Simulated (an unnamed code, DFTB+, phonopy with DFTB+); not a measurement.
# Li2HfN2 (P-3m1): a ladder of cost for phonons

Wanted: phonons of Li2HfN2 (P-3m1) from tight binding beside DFT, with their cost.

Method: DFT LDA, scalar-relativistic, plane waves, PAW (first level), in the unnamed code.

## 1. The starting structure

It takes space group P-3m1 (No. 164, trigonal). Conventional cell: a = 3.237 Å, b = 3.237 Å, c = 5.424 Å, α = 90.00°, β = 90.00°, γ = 120.00°. Nearest to Li lie 4 N at 2.07 to 2.15 Å and 3 Li at 2.26 Å. Nearest to Hf lie 6 N at 2.22 Å. Nearest to N lie 4 Li at 2.07 to 2.15 Å and 3 Hf at 2.22 Å. Farther neighbours and most contacts between anions are not listed.

## 2. A first look

A cheap run with smearing and empty bands tells whether the crystal has a gap, which sets the smearing width and the k meshes later on.

File input.yaml:

```yaml
crystal:
  lattice:
    - [3.23712095, 0.0, 0.0]
    - [-1.61856048, 2.80342898, 0.0]
    - [0.0, 0.0, 5.42359518]
  atoms:
    - { symbol: Li, position: [0.66666667, 0.33333333, 0.38278857] }
    - { symbol: Li, position: [0.33333333, 0.66666667, 0.61721143] }
    - { symbol: Hf, position: [0.0, 0.0, 0.0] }
    - { symbol: "N", position: [0.66666667, 0.33333333, 0.77938486] }
    - { symbol: "N", position: [0.33333333, 0.66666667, 0.22061514] }
kpoints:
  mp_grid: { grid: [6, 6, 4] }
hamiltonian:
  xc: lda
scf:
  occupations: { method: gaussian, width: 0.1 }
output:
  forces: true
  stress: true
  eigenvalues: true
```

Command:

```
> dft run input.yaml --threads 2 --pin off --max-ram 5120MiB --backend cpu --events-out ev --progress --plain --runs-dir out
```

Numbers of over 12 decimals in the logs are rounded to 6 here.

Log:

```text
Engine: dft, x86_64-unknown-linux-gnu
Pseudopotentials: kind: paw
Pseudopotential: Li, paw, valence charge 3, recommended cutoff 420 eV (normal), Li.paw
Pseudopotential: Hf, paw, valence charge 26, recommended cutoff 420 eV (normal), Hf.paw
Pseudopotential: N, paw, valence charge 5, recommended cutoff 420 eV (normal), N.paw
Functional definition: SPW92
  exchange = slater_x
  correlation = pw_c
Crystal: 5 atoms, lattice volume = 49.219 Å³
Basis set: ecut = 420 eV, 967 PW (Γ)
Bands: 26, of which v1, the nominal top of the filled ones, is band 21 counted from 1 (20 counted from 0)
Symmetry: 12 space group operations
Space group: P-3m1 (ITA 164), of the structure as read, at distance tolerance 3.7e-5 Å
k-points: 24 of 144
Non-local potential: Li, projectors of the file, l = 0: 3, l = 1: 2, l = 2: 1
Non-local potential: Hf, projectors of the file, l = 0: 3, l = 1: 2, l = 2: 2, l = 3: 3
[...]
Σ components = -16634.578827   (vs F -16634.578827, Δ=0.00e0)
--- Forces (eV/Å), atoms counted from 1 ---
  atom   1  Li    -0.00000000    -0.00000000    -0.09201799
  atom   2  Li     0.00000000     0.00000000     0.09201799
  atom   3  Hf     0.00000000    -0.00000000     0.00000000
  atom   4  N      0.00000000     0.00000000     0.07571615
  atom   5  N     -0.00000000    -0.00000000    -0.07571615
  max |Σ_I F_I| component: 2.78e-17 eV/Å
--- Stress (GPa, compression-positive) ---
       -6.398824       0.000000       0.000000
        0.000000      -6.398824      -0.000000
        0.000000      -0.000000      -5.726305
  P = ⅓ Tr σ = -6.1747 GPa (-61.747 kbar)
--- Band table (eV; the first three rows and the last of 24) ---
  k-point 0: bands = [... 17 lower, 9.1595, 11.6736, 12.0790, 12.0790, 15.4466, 15.4466, 15.8637, 16.7235]
  k-point 1: bands = [... 17 lower, 9.1957, 10.9158, 11.9761, 11.9761, 15.4014, 15.4014, 16.1197, 17.3536]
  k-point 2: bands = [... 17 lower, 9.2339, 10.0370, 11.8760, 11.8760, 15.3566, 15.3566, 16.3523, 18.3998]
  k-point 23: bands = [... 17 lower, 8.5794, 9.5923, 9.9899, 9.9899, 16.1305, 16.5861, 16.5861, 17.8903]
[key lines of the parts left out:]
SCF converged after 7 iterations
Free energy (F): -16634.578827 eV
Fermi energy:    12.956254 eV
```

It took 0.6 s on 2 threads of AMD EPYC 9R45, shared host; peak memory 0.39 GiB; 0.89 s of CPU time.

Worked out from the results:

| Property | Result |
| --- | --- |
| pressure | -6.175 GPa |
| gap on the k-mesh | 1.757 eV |
| volume per atom | 9.844 Å³ |

A gap of 1.8 eV opens on this mesh, so the crystal is taken as an insulator; the start stands at -6.2 GPa.

## 3. Relaxation

Harmonic phonons need atoms free of forces, and the cell at zero pressure is wanted, so the reference level first brings cell and atoms to rest.

input.yaml, the sections that differ from step 2:

```yaml
kpoints:
  mp_grid: { grid: [9, 9, 6] }
scf:
  occupations: { method: gaussian, width: 0.02 }
relax:
  adjacent_minimum: "off"
  f_tol: 0.005
  max_steps: 80
  cell: { stress_tol: 0.05 }
# crystal, hamiltonian, output: as in step 2
```

Log:

```text
[...]
Crystal: 5 atoms, lattice volume = 49.219 Å³
Basis set: ecut = 420 eV, 967 PW (Γ)
Bands: 26, of which v1, the nominal top of the filled ones, is band 21 counted from 1 (20 counted from 0)
Symmetry: 12 space group operations
[...]
k-points: 62 of 486
[...]
SCF iter   1: F=—  HF=-16634.619336 eV  |F-HF|=—  |Δ(HF+E_count)|=         —  Δρ=1.36e-2  dr2=1.02e-1  ethr=1.77e-3  ⟨swp⟩=5.5  Hψ=6125  notcnv=0
[...]
SCF iter   7: F=-16634.585931 eV  HF=-16634.585931 eV  |F-HF|=1.97e-8  |Δ(HF+E_count)|=   3.61e-8  Δρ=5.40e-6  dr2=1.99e-8  ethr=2.38e-10  ⟨swp⟩=8.4  Hψ=6961  notcnv=0
SCF 1 converged in 7 iterations: F = -16634.585931 eV  dr2 = 1.99e-8
[...]
relax step   1: F+E_penalty+E_count = -16634.58593108 eV  Δ(F+E_penalty+E_count) = +0.000e0 eV  max|allowed force component| = 9.074e-2 eV/Å  Δτ_max = 0.0000 Å  P = -6.200 GPa  Ω = 49.219 Å³  (7 SCF iters, dr2 threshold 1.00e-7 eV, accepted)
[...]
relax step   2: F+E_penalty+E_count = -16634.62334255 eV  Δ(F+E_penalty+E_count) = -3.741e-2 eV  max|allowed force component| = 2.306e-1 eV/Å  Δτ_max = 0.0054 Å  P = -0.235 GPa  Ω = 47.680 Å³  energy of the carried Pulay correction = +5.440e-3 eV  (6 SCF iters, dr2 threshold 5.00e-7 eV, accepted)
[...]
relax step   4: F+E_penalty+E_count = -16634.62835094 eV  Δ(F+E_penalty+E_count) = -7.502e-4 eV  max|allowed force component| = 4.871e-2 eV/Å  Δτ_max = 0.0005 Å  P = -0.025 GPa  Ω = 47.364 Å³  energy of the carried Pulay correction = +6.578e-3 eV  (5 SCF iters, dr2 threshold 5.00e-7 eV, accepted)
[...]
relax step   6: F+E_penalty+E_count = -16634.62879084 eV  Δ(F+E_penalty+E_count) = -1.625e-4 eV  max|allowed force component| = 1.686e-4 eV/Å  Δτ_max = 0.0030 Å  P = +0.002 GPa  Ω = 47.325 Å³  energy of the carried Pulay correction = +6.720e-3 eV  (6 SCF iters, dr2 threshold 2.80e-8 eV, accepted)
[...]
relax step   8: F+E_penalty+E_count = -16634.62332149 eV  Δ(F+E_penalty+E_count) = -2.187e-4 eV  max|allowed force component| = 6.280e-4 eV/Å  Δτ_max = 0.0006 Å  P = -0.004 GPa  Ω = 47.273 Å³  energy of the carried Pulay correction = +1.891e-4 eV  (5 SCF iters, dr2 threshold 8.74e-8 eV, accepted)
[...]
relax step   9: F+E_penalty+E_count = -16634.62314545 eV  Δ(F+E_penalty+E_count) = +1.760e-4 eV  max|allowed force component| = 6.515e-4 eV/Å  Δτ_max = 0.0000 Å  P = -0.007 GPa  Ω = 47.273 Å³  stress off target by 6.92e-3 GPa  SCF on the basis re-selected at this cell (its energy is not comparable with the rows above)  (5 SCF iters)
[...]
SCF converged after 5 iterations
Free energy (F): -16634.623145 eV
[...]
Internal energy: -16634.623145 eV  (E = F + TS)
E sigma→0 (E₀):  -16634.623145 eV
Fermi energy:    13.567378 eV
[...]
--- Forces (eV/Å), atoms counted from 1 ---
  atom   1  Li    -0.00000000    -0.00000000    -0.00029662
  atom   2  Li     0.00000000     0.00000000     0.00029662
  atom   3  Hf    -0.00000000     0.00000000     0.00000000
  atom   4  N      0.00000000     0.00000000    -0.00065151
  atom   5  N     -0.00000000    -0.00000000     0.00065151
  max |Σ_I F_I| component: 1.39e-17 eV/Å
--- Stress (GPa, compression-positive) ---
       -0.006919      -0.000000      -0.000000
       -0.000000      -0.006919      -0.000000
       -0.000000      -0.000000      -0.006442
  P = ⅓ Tr σ = -0.0068 GPa (-0.068 kbar)
--- Band table (eV; the first three rows and the last of 62) ---
  k-point 0: bands = [... 17 lower, 9.6785, 12.2816, 12.6827, 12.6827, 16.1322, 16.1322, 16.5610, 17.7214, ... 1 higher]
  k-point 1: bands = [... 17 lower, 9.6987, 11.8995, 12.6255, 12.6255, 16.1066, 16.1066, 16.7120, 18.0066, ... 1 higher]
  k-point 2: bands = [... 17 lower, 9.7413, 11.0975, 12.5115, 12.5115, 16.0559, 16.0559, 16.9850, 18.7214, ... 1 higher]
  k-point 61: bands = [... 17 lower, 9.1199, 10.0926, 10.5150, 10.5150, 16.8888, 17.2839, 17.2839, 18.7169, ... 1 higher]
--- Relaxed structure (7 steps of the walk, 7 accepted, 2 SCFs on fresh bases) ---
  F+E_penalty+E_count = -16634.62314545 eV   max|allowed force component| = 6.515e-4 eV/Å   (the final SCF, on the basis selected at the relaxed cell)
  cell:  # Å, volume = 47.2729 Å³
    - [3.198761, 2.8525432310176996e-9, 4.618442233217661e-18]
    - [-1.599380, 2.770208, -6.3089094236198336e-18]
    - [7.737913236698383e-18, -7.737913236698396e-18, 5.334800]
  atoms:
    - { symbol: Li, position: [0.666667, 0.333333, 0.383456] }
    - { symbol: Li, position: [0.333333, 0.666667, 0.616544] }
    - { symbol: Hf, position: [0, 0, 0] }
    - { symbol: N, position: [0.666667, 0.333333, 0.776570] }
    - { symbol: N, position: [0.333333, 0.666667, 0.223430] }
```

It took 7 s on 2 threads; peak memory 0.47 GiB.

Relaxation path:

| step | energy less that of the first step (eV) | largest force component (eV/Å) | pressure (GPa) | volume (Å³) |
| --- | --- | --- | --- | --- |
| 1 | 0.0000 | 0.0907 | -6.20 | 49.22 |
| 2 | -0.0374 | 0.2306 | -0.23 | 47.68 |
| 3 | -0.0417 | 0.0314 | -0.02 | 47.40 |
| 4 | -0.0424 | 0.0487 | -0.03 | 47.36 |
| 5 | -0.0427 | 0.0212 | -0.02 | 47.35 |
| 6 | -0.0429 | 0.0002 | 0.00 | 47.33 |
| 7* | -0.0372 | 0.0008 | -0.17 | 47.33 |
| 8 | -0.0374 | 0.0006 | 0.00 | 47.27 |
| 9* | -0.0372 | 0.0007 | -0.01 | 47.27 |

Relaxation steps marked * repeat the geometry before them on a plane-wave basis chosen anew for their cell, so energy and pressure can jump there.

Forces are held to the 12 operations that the run works with; a distortion that breaks them can't arise in this run.

```csv
"conventional cell, symmetrised",before,after,change
a (Å),3.237,3.199,-1.2 %
b (Å),3.237,3.199,-1.2 %
c (Å),5.424,5.335,-1.6 %
volume (Å³/atom),9.84,9.45,-4.0 %
```

The atoms that moved most (Å, as changes of fractional coordinates times the final cell):

```csv
atom,dx,dy,dz,length
N4,0.000,0.000,-0.015,0.015
N5,0.000,0.000,0.015,0.015
```

Final coordinates:

```
Li Hf N
1.0
     3.19876    0.00000    0.00000
    -1.59938    2.77021    0.00000
     0.00000    0.00000    5.33480
Li Hf N
2 1 2
Direct
  0.66667 0.33333 0.38346
  0.33333 0.66667 0.61654
  0.00000 0.00000 0.00000
  0.66667 0.33333 0.77657
  0.33333 0.66667 0.22343
```

Worked out from the results:

```yaml
pressure: -0.006760 GPa
gap_on_the_k_mesh: 1.770 eV
volume_per_atom: 9.455 Å³
```

## 4. Tight relaxation

Linear response wants forces and stress near zero, so the relaxation is tightened. Mesh or smearing change with it, which can move the cell a little.

File input.yaml:

```yaml
crystal:
  lattice:
    - [3.1987609208, 2.9e-09, 0.0]
    - [-1.5993804629, 2.7702082166, 0.0]
    - [0.0, 0.0, 5.3347999559]
  atoms:
    - { symbol: Li, position: [0.6666666667, 0.3333333333, 0.3834555843] }
    - { symbol: Li, position: [0.3333333333, 0.6666666667, 0.6165444157] }
    - { symbol: Hf, position: [0.0, 0.0, 0.0] }
    - { symbol: "N", position: [0.6666666667, 0.3333333333, 0.7765702339] }
    - { symbol: "N", position: [0.3333333333, 0.6666666667, 0.2234297661] }
kpoints:
  mp_grid: { grid: [9, 9, 6] }
hamiltonian:
  xc: lda
scf:
  occupations: { method: fixed }
output:
  forces: true
  stress: true
  eigenvalues: true
relax:
  adjacent_minimum: "off"
  f_tol: 0.001
  max_steps: 60
  cell: { stress_tol: 0.01 }
```

Log:

```text
[...]
Crystal: 5 atoms, lattice volume = 47.273 Å³
Basis set: ecut = 420 eV, 953 PW (Γ)
Bands: 26, of which v1, the nominal top of the filled ones, is band 21 counted from 1 (20 counted from 0)
Symmetry: 12 space group operations
[...]
k-points: 62 of 486
[...]
SCF iter   1: F=—  HF=-16634.657006 eV  |F-HF|=—  |Δ(HF+E_count)|=         —  Δρ=1.40e-2  dr2=1.02e-1  ethr=1.77e-3  ⟨swp⟩=3.9  Hψ=5129  notcnv=0  defer=131
[...]
SCF iter   7: F=-16634.623145 eV  HF=-16634.623145 eV  |F-HF|=3.62e-8  |Δ(HF+E_count)|=   9.51e-9  Δρ=9.57e-6  dr2=5.44e-8  ethr=2.38e-10  ⟨swp⟩=10.1  Hψ=7843  notcnv=0
SCF 1 converged in 7 iterations: F = -16634.623145 eV  dr2 = 5.44e-8
[...]
relax step   1: F+E_penalty+E_count = -16634.62314542 eV  Δ(F+E_penalty+E_count) = +0.000e0 eV  max|allowed force component| = 7.194e-4 eV/Å  Δτ_max = 0.0000 Å  P = -0.006 GPa  Ω = 47.273 Å³  (7 SCF iters, dr2 threshold 1.00e-7 eV, accepted)
[...]
SCF 2 converged in 7 iterations: F = -16634.623145 eV  dr2 = 7.15e-14
relax step   2: F+E_penalty+E_count = -16634.62314545 eV  Δ(F+E_penalty+E_count) = -2.442e-8 eV  max|allowed force component| = 6.515e-4 eV/Å  Δτ_max = 0.0000 Å  P = -0.007 GPa  Ω = 47.273 Å³  stress off target by 6.92e-3 GPa  SCF on the basis re-selected at this cell (its energy is not comparable with the rows above)  (7 SCF iters)
basis re-selected at this cell: Δ(F+E_penalty+E_count) = -2.442e-8 eV, ΔP = -0.001 GPa vs the last step (what re-selecting the basis moved, of the pressure what is left beyond the Pulay correction that the steps carried, after the strain that the cell walked since its last selection, with what the two solves' SCF thresholds leave and, on support functions, any second-order correction that the steps lacked; it is no m [...]
SCF converged after 7 iterations
Free energy (F): -16634.623145 eV
[...]
Internal energy: -16634.623145 eV  (E = F + TS)
E sigma→0 (E₀):  -16634.623145 eV
Fermi energy:    12.682662 eV
[...]
--- Forces (eV/Å), atoms counted from 1 ---
  atom   1  Li     0.00000000     0.00000000    -0.00029714
  atom   2  Li    -0.00000000    -0.00000000     0.00029714
  atom   3  Hf    -0.00000000     0.00000000     0.00000000
  atom   4  N     -0.00000000    -0.00000000    -0.00065152
  atom   5  N      0.00000000     0.00000000     0.00065152
  max |Σ_I F_I| component: 1.39e-17 eV/Å
--- Stress (GPa, compression-positive) ---
       -0.006920       0.000000       0.000000
        0.000000      -0.006920      -0.000000
        0.000000      -0.000000      -0.006439
  P = ⅓ Tr σ = -0.0068 GPa (-0.068 kbar)
--- Band table (eV; the first three rows and the last of 62) ---
  k-point 0: bands = [... 17 lower, 9.6785, 12.2816, 12.6827, 12.6827, 16.1322, 16.1322, 16.5610, 17.7214, ... 1 higher]
  k-point 1: bands = [... 17 lower, 9.6987, 11.8995, 12.6255, 12.6255, 16.1066, 16.1066, 16.7120, 18.0066, ... 1 higher]
  k-point 2: bands = [... 17 lower, 9.7413, 11.0975, 12.5115, 12.5115, 16.0559, 16.0559, 16.9850, 18.7214, ... 1 higher]
  k-point 61: bands = [... 17 lower, 9.1199, 10.0926, 10.5150, 10.5150, 16.8888, 17.2839, 17.2839, 18.7169, ... 1 higher]
--- Relaxed structure (1 steps of the walk, 1 accepted, 1 SCFs on fresh bases) ---
[...]
cell:  # Å, volume = 47.2729 Å³
    - [3.198761, 2.8933755526776432e-9, 0.0]
    - [-1.599380, 2.770208, 0.0]
    - [0.0, 0.0, 5.3347999559]
  atoms:
    - { symbol: Li, position: [0.666667, 0.333333, 0.383456] }
    - { symbol: Li, position: [0.333333, 0.666667, 0.6165444157] }
    - { symbol: Hf, position: [0.0, 0.0, 0.0] }
    - { symbol: N, position: [0.666667, 0.333333, 0.7765702339] }
    - { symbol: N, position: [0.333333, 0.666667, 0.2234297661] }
```

Run time: 1.8 s. Hardware: 2 threads; peak memory 0.43 GiB.

Little changed from the start: no atom moved by 0.005 Å and no cell edge by 0.1 %.

The pressure is down to 0.007 GPa, small enough for phonons.

(Part 1 of 3 ends here.)

[Host names and launcher messages were left out of these logs when they were recorded.]

[Logs are printed without paths, hosts, clocks, repeated set-up lines and the standing remarks that a program may print on its own settings, such as how far it seeks lower states.]

[Hosts, paths, dates, database ids (printed as entryN), source tags and the programs' standing remarks are cut or masked in the printed files.]
